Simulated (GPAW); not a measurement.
Entries from a set of simulations; values are calculated unless marked as measured.

## Optical response of BN (Qingsongite)

The structure is cubic, space group F-43m (No. 216). Conventional cell: a = 3.615 Å, b = 3.615 Å, c = 3.615 Å, α = 90.00°, β = 90.00°, γ = 90.00°. Nearest to N lie 4 B at 1.57 Å. Nearest to B lie 4 N at 1.57 Å. Farther neighbours and most contacts between anions are not listed.

```yaml
method: DFT, PBE, plane-wave PAW (GPAW data sets), scalar-relativistic, RPA, optical limit (and 2 further levels or steps)
program: GPAW 26.7.0
settings_of_one_run: response mesh 16×16×16, line width 0.15 eV, local field cutoff 50 eV, cutoff 500 eV, RPA kernel
cost: 3 runs, 17 s in all on 1 thread of Intel Xeon Platinum 8488C (Sapphire Rapids), shared host (the runs of this entry)
notes: Excitons and phonon-assisted transitions are missing; PBE gaps are as a rule too small, which pulls the onset down and ε∞ up.
electronic_dielectric_constant_eps_infinity_mean_over_x_y_and_z_by_symmetry_where_fewer_were_run_rpa: 4.53
main_peak_of_im_epsilon_first_axis: 11.9 eV
```

At this level (PBE, RPA) BN has ε∞ = 4.53 and n = 2.13 at 1550 nm, and Im ε peaks at 11.9 eV. On the mesh the gap is 4.40 eV and the least direct gap 8.79 eV, so on this mesh the band edges lie at different points.

[Machine, clock and banner lines and Python warnings are left out of the logs.]

[Logs are printed without paths, hosts, clocks, repeated set-up lines and the standing remarks that a program may print on its own settings, such as how far it seeks lower states.]

[Hosts, paths, dates, database ids (printed as entryN), source tags and the programs' standing remarks are cut or masked in the printed files.]
